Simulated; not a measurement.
**One crystal, many levels of theory: SiS2 (layers cut from the bulk crystal)**

Wanted: a ladder of band gaps for SiS2 (layers cut from the bulk crystal), from density functionals to G0W0.

Main program and level: unnamed code; density functionals, hybrids and G0W0, plane waves, PAW.

## Step 1: The starting structure

The cell holds 12 atoms: 8 S and 4 Si. Cell: a = 7.683 Å, b = 5.859 Å, c = 29.500 Å, α = 90.0°, β = 90.0°, γ = 90.0°. It derives from SiS2. Vacuum lies along c.

The structure was relaxed with PBE-D3(BJ). At the settings of the band run the largest force is still 0.09 eV/Å. The runs that relaxed it are not among those shown. The Coulomb interaction is cut off across the vacuum.

The logs state that the PAW files were generated under PBE.

## Step 2: PBE on the 2×4×1 mesh

Levels along a band path and on the mesh show where this functional puts the band edges.

This step: DFT, PBE, plane waves, PAW; PAW set soft_1.

Input file input.yaml:

```yaml
crystal:
  lattice:
    - [7.6832864117, 0.0, 0.0]
    - [0.0, 5.8594174778, 0.0]
    - [0.0, 0.0, 29.5]
  atoms:
    - { symbol: S, position: [0.6381132461, 0.0111577225, 0.4465568586] }
    - { symbol: S, position: [0.8618867539, 0.5111577225, 0.4465568586] }
    - { symbol: S, position: [0.1117276746, 0.9868682751, 0.4538040916] }
    - { symbol: S, position: [0.3882723254, 0.4868682751, 0.4538040916] }
    - { symbol: Si, position: [0.864250612, 0.8502751784, 0.4741294159] }
    - { symbol: Si, position: [0.635749388, 0.3502751784, 0.4741294159] }
    - { symbol: Si, position: [0.364250612, 0.5209850416, 0.5258705841] }
    - { symbol: Si, position: [0.135749388, 0.0209850416, 0.5258705841] }
    - { symbol: S, position: [0.8882723254, 0.8843919449, 0.5461959084] }
    - { symbol: S, position: [0.6117276746, 0.3843919449, 0.5461959084] }
    - { symbol: S, position: [0.1381132461, 0.3601024975, 0.5534431414] }
    - { symbol: S, position: [0.3618867539, 0.8601024975, 0.5534431414] }
  periodic: [true, true, false]
kpoints:
  mp_grid: { grid: [2, 4, 1] }
  band_path:
    path: [[0, 0, 0], [0.5, 0, 0], [0.5, 0.5, 0], [0, 0.5, 0], [0, 0, 0]]
    npoints: 10
hamiltonian:
  xc: pbe
  pseudopotentials: { kind: paw, paw: { folder: soft_1 } }
scf:
  occupations: { method: fermi_dirac, width: 0.02 }
  n_extra_bands: 8
output:
  eigenvalues: true
  forces: true
  stress: true
  write_density: true
  write_potential: true
  elf: true
  volumetric_format: npy
```

Started as:

```console
$ dft run input.yaml --threads 4 --pin off --max-ram 17510MiB --backend cpu --events-out ev --progress --plain --runs-dir out
```

Numbers of over 12 decimals in the logs are rounded to 6 here.

The program printed:

```text
scf.n_extra_bands = 8 over 32 filled bands (N_el = 64.0): the run solves 40 bands
Engine: dft, aarch64-unknown-linux-gnu
Pseudopotentials: kind: paw
Pseudopotential: S, paw, valence charge 6, recommended cutoff 420 eV (normal), soft_1/S.paw
Pseudopotential: Si, paw, valence charge 4, recommended cutoff 420 eV (normal), soft_1/Si.paw
Functional definition: PBE
  parameter kappa = 0.804
  parameter beta = 0.066725
  exchange = pbe_x(kappa = kappa, mu = beta*pi^2/3)
  correlation = pbe_c(beta = beta)
Crystal: 12 atoms, lattice volume = 1328.078 Å³
Basis set: ecut = 420 eV, 25893 PW (Γ), exchange–correlation on 108×80×400 points (8 copies of the dense FFT grid, shifted against one another)
Bands: 40, of which v1, the nominal top of the filled ones, is band 32 counted from 1 (31 counted from 0)
Symmetry: 4 space group operations
Space group: P21/c (ITA 14), of the structure as read, at distance tolerance 1.1e-4 Å
k-points: 6 of 8
Non-local potential: S, projectors of the file, l = 0: 2, l = 1: 2, l = 2: 1
Non-local potential: Si, projectors of the file, l = 0: 2, l = 1: 2, l = 2: 1
PAW form: soft (Blöchl's): semilocal exchange-correlation on the pseudo side does not see the compensation charge
PAW one-centre angular grid: S, 110 points (default); XC on 64 Gauss nodes
PAW one-centre angular grid: Si, 110 points (default); XC on 64 Gauss nodes
Initial density: superposition of atomic densities (neutral atoms: chi_scale 0, normalization atom)
Initial wavefunctions: pseudopotential atomic-orbital guess
Functional: x = pbe(κ = 0.804, μ = 0.219515), c = pbe(β = 0.066725)
SCF iter   1: F=—  HF=-9769.349611 eV  |F-HF|=—  |Δ(HF+E_count)|=         —  Δρ=2.02e-2  dr2=5.98e0  ethr=3.10e-3  ⟨swp⟩=18.0  Hψ=2175  notcnv=0
preconditioner: auto → Resta (q_TF=auto, 1.646 Å⁻¹)  ε∞=1.7  [insulator: Δε(μ)=3.768 eV  Ē_g=9.913 eV  σ=0.020 eV  W_gap=1.00  n_scr=100 (ndim 8)  ℏωp=8.2 eV  f_vac=0.750  D(μ)=0.00/eV (n_scr^D=0)  ε∞_Penn≈1.7  vacuum switching on, ρ_ref=7.1e-3 e/Å³]
SCF iter   2: F=—  HF=-9767.654077 eV  |F-HF|=—  |Δ(HF+E_count)|=    1.70e0  Δρ=8.61e-3  dr2=6.67e-1  ethr=3.10e-3  ⟨swp⟩=3.5  Hψ=536  notcnv=0  defer=18
SCF iter   3: F=—  HF=-9767.574248 eV  |F-HF|=—  |Δ(HF+E_count)|=   7.98e-2  Δρ=2.59e-3  dr2=9.39e-2  ethr=1.04e-3  ⟨swp⟩=4.0  Hψ=550  notcnv=0  defer=18
SCF iter   4: F=—  HF=-9767.569043 eV  |F-HF|=—  |Δ(HF+E_count)|=   5.20e-3  Δρ=8.23e-4  dr2=2.21e-2  ethr=1.47e-4  ⟨swp⟩=4.2  Hψ=565  notcnv=0  defer=18
SCF iter   5: F=—  HF=-9767.564882 eV  |F-HF|=—  |Δ(HF+E_count)|=   4.16e-3  Δρ=1.43e-4  dr2=2.61e-4  ethr=3.45e-5  ⟨swp⟩=3.3  Hψ=417  notcnv=0  defer=18
SCF iter   6: F=—  HF=-9767.564977 eV  |F-HF|=—  |Δ(HF+E_count)|=   9.53e-5  Δρ=6.36e-5  dr2=3.57e-5  ethr=4.07e-7  ⟨swp⟩=4.0  Hψ=738  notcnv=0  defer=18
SCF iter   7: F=—  HF=-9767.564963 eV  |F-HF|=—  |Δ(HF+E_count)|=   1.44e-5  Δρ=1.52e-5  dr2=6.34e-6  ethr=5.57e-8  ⟨swp⟩=2.0  Hψ=432  notcnv=0  defer=18
SCF iter   8: F=—  HF=-9767.564962 eV  |F-HF|=—  |Δ(HF+E_count)|=   7.15e-7  Δρ=4.02e-6  dr2=4.18e-7  ethr=9.91e-9  ⟨swp⟩=3.8  Hψ=585  notcnv=0  defer=18
SCF iter   9: F=-9767.564962 eV  HF=-9767.564962 eV  |F-HF|=1.72e-8  |Δ(HF+E_count)|=   4.75e-8  Δρ=1.16e-6  dr2=1.57e-8  ethr=1.56e-10  ⟨swp⟩=32.3  Hψ=3304  notcnv=0
SCF 1 converged in 9 iterations: F = -9767.564962 eV  dr2 = 1.57e-8
[...]
NSCF: frozen V_eff on 41 k-points
SCF converged after 9 iterations
Free energy (F): -9767.564962 eV
Harris-Foulkes:  -9767.564962 eV  (|F-HF|=1.72e-8)
Internal energy: -9767.564962 eV  (E = F + TS)
E sigma→0 (E₀):  -9767.564962 eV
Fermi energy:    -4.841399 eV
--- Per-component energies (eV) ---
  E_band       = -745.826363
  E_kinetic    = 1016.289055
  E_local      = -48486.694416  (includes V_loc(G=0)·N_el)
  E_nonlocal   = 363.282733
  E_hartree    = 23649.234475
  E_xc         = -937.799647
  E_vxc        = -853.240820  (∫ρ·V_xc dr)
  E_paw        = -6914.490779  (= ΣΔE_a)
  E_vpaw       = -83.929270  (= ΣTr[D̂ρ^β])
  E_aug_tail   = 0.000137  (compensation charges beyond the density's cutoff)
  E_ewald      = 21542.613480
  E_smearing   = -0.000000  (= −TS)
  E_closure    = -0.000000  (closes the sum)
  Σ components = -9767.564962   (vs F -9767.564962, Δ=0.00e0)
--- Forces (eV/Å), atoms counted from 1 ---
  atom   1  S      0.01079430     0.01227242    -0.08601076
  atom   2  S     -0.01079430     0.01227242    -0.08601076
  atom   3  S     -0.01304148    -0.00968793    -0.06803397
  atom   4  S      0.01304148    -0.00968793    -0.06803397
  atom   5  Si     0.01023878     0.00519095    -0.04460283
  atom   6  Si    -0.01023878     0.00519095    -0.04460283
  atom   7  Si     0.01023878    -0.00519095     0.04460283
  atom   8  Si    -0.01023878    -0.00519095     0.04460283
  atom   9  S      0.01304148     0.00968793     0.06803397
  atom  10  S     -0.01304148     0.00968793     0.06803397
  atom  11  S      0.01079430    -0.01227242     0.08601076
  atom  12  S     -0.01079430    -0.01227242     0.08601076
  max |Σ_I F_I| component: 3.47e-18 eV/Å
--- 2D stress c σ (N/m, compression-positive) ---
        0.947092      -0.000000       0.000000
       -0.000000       0.944888       0.000000
        0.000000       0.000000       0.000000
  P = ½ c Tr σ = 0.9460 N/m
--- Band table (eV; the first three rows and the last of 6) ---
  k-point 0: bands = [... 28 lower, -6.8133, -6.7880, -6.7291, -6.5801, -3.0273, -2.7614, -2.4205, -2.2673, ... 4 higher]
  k-point 1: bands = [... 28 lower, -7.0256, -6.9201, -6.7921, -6.7453, -2.9765, -2.7691, -2.7075, -2.2018, ... 4 higher]
  k-point 2: bands = [... 28 lower, -6.7454, -6.7454, -6.6779, -6.6779, -3.1772, -3.1772, -2.6235, -2.6235, ... 4 higher]
  k-point 5: bands = [... 28 lower, -6.8529, -6.8529, -6.5228, -6.5228, -2.4781, -2.4781, -2.3387, -2.3387, ... 4 higher]
  ° read free of the cell's end (the report's vacuum.weakly_bound_levels)
```

Elapsed: 30 s, on 4 threads of Arm Neoverse V1, shared host; peak memory 2.1 GiB.

This step gave:

```
filled bands                    : 32
gap                             : 3.285 eV
valence top at                  : k = (0.500, 0.350, 0.000)
conduction bottom at            : k = (0.000, 0.450, 0.000)
least direct gap                : 3.478 eV
cell height                     : 29.50 Å
thickness between outer atoms   : 3.153 Å
ionisation potential (top face) : 6.483 eV
electron affinity (top face)    : 3.197 eV
```

Over mesh and path the gap is 3.285 eV, from k = (0.500, 0.350, 0.000) to k = (0.000, 0.450, 0.000). The least direct gap found is 3.478 eV, at k = (0.000, 0.450, 0.000). On the 2×4×1 mesh alone the same run gives 3.346 eV, so that mesh misses an edge of PBE: 3.346 − 3.285 = +0.061 eV.

## Step 3: HSE06 on the 2×2×1 mesh

HSE06 mixes in a quarter of exact exchange at short range.

This step: DFT, HSE06, plane waves, PAW; PAW set soft_1.

input.yaml: that of step 2 with these lines changed.

```diff
@@ -20,19 +20,20 @@
 kpoints:
-  mp_grid: { grid: [2, 4, 1] }
+  mp_grid: { grid: [2, 2, 1] }
   band_path:
-    path: [[0, 0, 0], [0.5, 0, 0], [0.5, 0.5, 0], [0, 0.5, 0], [0, 0, 0]]
-    npoints: 10
+    path:
+      - [0.0, 0.0, 0.0]
+      - [0.5, 0.0, 0.0]
+      - [0.5, 0.5, 0.0]
+      - [0.0, 0.5, 0.0]
+      - [0.5, 0.35, 0.0]
+      - [0.0, 0.45, 0.0]
+    npoints: 1
 hamiltonian:
-  xc: pbe
+  xc: hse06
   pseudopotentials: { kind: paw, paw: { folder: soft_1 } }
 scf:
-  occupations: { method: fermi_dirac, width: 0.02 }
+  occupations: { method: fixed }
   n_extra_bands: 8
+  convergence: { dr2_threshold: 1.0e-10 }
 output:
   eigenvalues: true
-  forces: true
-  stress: true
-  write_density: true
-  write_potential: true
-  elf: true
-  volumetric_format: npy
```

The program printed:

```text
[...]
davidson cushion auto → on  (no smearing: the cushion is to keep the highest requested band from converging to the state above it; pin scf.eigensolver.cushion to override)
Crystal: 12 atoms, lattice volume = 1328.078 Å³
Basis set: ecut = 420 eV, 25893 PW (Γ)
Bands: 40, of which v1, the nominal top of the filled ones, is band 32 counted from 1 (31 counted from 0)
Symmetry: 4 space group operations
[...]
k-points: 4
[...]
iter 1 solved again at ethr=8.83e-3 eV; its pass at ethr=1.00e-1 eV (dr2=5.65e0 eV) is discarded
[...]
SCF iter   6: F=-9767.517020 eV  HF=-9767.517090 eV  |F-HF|=7.00e-5  |Δ(HF+E_count)|=   2.16e-4  Δρ=9.82e-5  dr2=1.41e-4  ethr=3.55e-6  ⟨swp⟩=6.0  Hψ=576  notcnv=0  defer=2
SCF 1 stopped early in 6 iterations: F = -9767.517020 eV  dr2 = 1.41e-4
[...]
NSCF: frozen V_eff on 6 k-points
hybrid SCF converged: 2 outer / 14 inner (+6 warm-up), last move |dexx| = 8.71e-7 eV, tail = 5.73e-10 eV
Stability not checked: this state was not tested for a lower state beside it, because the functional holds exact exchange (a hybrid, or Hartree-Fock), whose exchange loop this test does not read (fock_operator; see scf.lower_state_search)
Free energy (F): -9774.081446 eV
Frozen-core exchange: fock
[...]
Internal energy: -9774.081446 eV  (E = F + TS)
E sigma→0 (E₀):  -9774.081446 eV
Fermi energy:    -7.271257 eV
[...]
--- Band table (eV) ---
  k-point 0: bands = [... 28 lower, -7.5648, -7.5547, -7.4360, -7.3346, -2.6557, -2.3833, -1.9457, -1.8014, ... 4 higher]
  k-point 1: bands = [... 28 lower, -7.5088, -7.5088, -7.4292, -7.4292, -2.8235, -2.8235, -2.1796, -2.1796, ... 4 higher]
  k-point 2: bands = [... 28 lower, -7.8478, -7.8478, -7.5361, -7.5361, -2.1172, -2.1172, -1.6241, -1.6241, ... 4 higher]
  k-point 3: bands = [... 28 lower, -7.6067, -7.6067, -7.2713, -7.2713, -2.0151, -2.0151, -1.9005, -1.9005, ... 4 higher]
  the weakly bound empty levels are not read free of the cell's end (exact_exchange)
```

It took 7 min on 4 threads; peak memory 2.9 GiB; 27 min of CPU time.

This step gave:

```yaml
gap: 4.384 eV
valence_top_at: k = (0.500, 0.350, 0.000)
conduction_bottom_at: k = (0.000, 0.450, 0.000)
least_direct_gap: 4.588 eV
cell_height: 29.50 Å
thickness_between_outer_atoms: 3.153 Å
ionisation_potential_top_face: 7.225 eV
electron_affinity_top_face: 2.840 eV
exact_exchange_fraction: 0.25
```

Over mesh and listed points the gap is 4.384 eV, from k = (0.500, 0.350, 0.000) to k = (0.000, 0.450, 0.000). The least direct gap found is 4.588 eV, at k = (0.000, 0.450, 0.000). On the 2×2×1 mesh alone the same run gives 4.448 eV, so that mesh misses an edge of HSE06: 4.448 − 4.384 = +0.064 eV. HSE06 against PBE: 4.384 − 3.285 = +1.099 eV. The runs also differ in mesh (2×4×1 and 2×2×1), so how much of this comes from the functional alone is not known.

## Step 4: PBE0 on the 2×2×1 mesh

PBE0 mixes in a quarter of exact exchange at all distances.

This step: DFT, PBE0, plane waves, PAW; PAW set soft_1.

input.yaml: that of step 3 with these lines changed.

```diff
@@ -31,3 +31,3 @@
 hamiltonian:
-  xc: hse06
+  xc: pbe0
   pseudopotentials: { kind: paw, paw: { folder: soft_1 } }
@@ -36,4 +36,7 @@
   n_extra_bands: 8
-  convergence: { dr2_threshold: 1.0e-10 }
 output:
   eigenvalues: true
+  write_density: true
+  write_potential: true
+  elf: true
+  volumetric_format: npy
```

The program printed:

```text
[...]
Crystal: 12 atoms, lattice volume = 1328.078 Å³
Basis set: ecut = 420 eV, 25893 PW (Γ)
Bands: 40, of which v1, the nominal top of the filled ones, is band 32 counted from 1 (31 counted from 0)
Symmetry: 4 space group operations
[...]
k-points: 4
[...]
SCF iter   6: F=-9767.519674 eV  HF=-9767.519743 eV  |F-HF|=6.98e-5  |Δ(HF+E_count)|=   2.15e-4  Δρ=9.81e-5  dr2=1.41e-4  ethr=3.55e-6  ⟨swp⟩=6.0  Hψ=576  notcnv=0  defer=2
[...]
--- Band table (eV) ---
  k-point 0: bands = [... 28 lower, -7.9503, -7.9445, -7.8158, -7.7193, -2.2949, -2.0210, -1.5842, -1.4518, ... 4 higher]
  k-point 1: bands = [... 28 lower, -7.8963, -7.8963, -7.8172, -7.8172, -2.4686, -2.4686, -1.8135, -1.8135, ... 4 higher]
  k-point 2: bands = [... 28 lower, -8.2358, -8.2358, -7.9253, -7.9253, -1.7511, -1.7511, -1.2553, -1.2553, ... 4 higher]
  k-point 3: bands = [... 28 lower, -7.9934, -7.9934, -7.6569, -7.6569, -1.6473, -1.6473, -1.5369, -1.5369, ... 4 higher]
  the weakly bound empty levels are not read free of the cell's end (exact_exchange)
[key lines of the parts left out:]
Free energy (F): -9776.366017 eV
Fermi energy:    -7.656899 eV
```

The job ended after 7 min (4 threads; peak memory 2.9 GiB).

This step gave:

| Quantity | Value |
| --- | --- |
| gap | 5.109 eV |
| valence top at | k = (0.500, 0.350, 0.000) |
| conduction bottom at | k = (0.000, 0.450, 0.000) |
| least direct gap | 5.325 eV |
| ionisation potential (top face) | 7.599 eV |
| electron affinity (top face) | 2.490 eV |
| exact-exchange fraction | 0.25 |

Over mesh and listed points the gap is 5.109 eV, from k = (0.500, 0.350, 0.000) to k = (0.000, 0.450, 0.000). The least direct gap found is 5.325 eV, at k = (0.000, 0.450, 0.000). On the 2×2×1 mesh alone the same run gives 5.188 eV, so that mesh misses an edge of PBE0: 5.188 − 5.109 = +0.079 eV. PBE0 against HSE06: 5.109 − 4.384 = +0.725 eV, with the same mesh, files and cutoff, and both edges at the same k points. The program's warnings for this run: xc potential rough in thin density.

(Part 1 of 2 ends here.)

[Paths, hosts, dates, memory and timing lines, banners, echoed tables and standing remarks are left out of the program output.]

[Logs are printed without paths, hosts, clocks, repeated set-up lines and the standing remarks that a program may print on its own settings, such as how far it seeks lower states.]

[Runs of the session that timed out or met a known fault of the program may be left out.]

[Cells called generated may have been cut or substituted from an entry of the Crystallography Open Database or the Materials Project.]

[Hosts, paths, dates, database ids (printed as entryN), source tags and the programs' standing remarks are cut or masked in the printed files.]
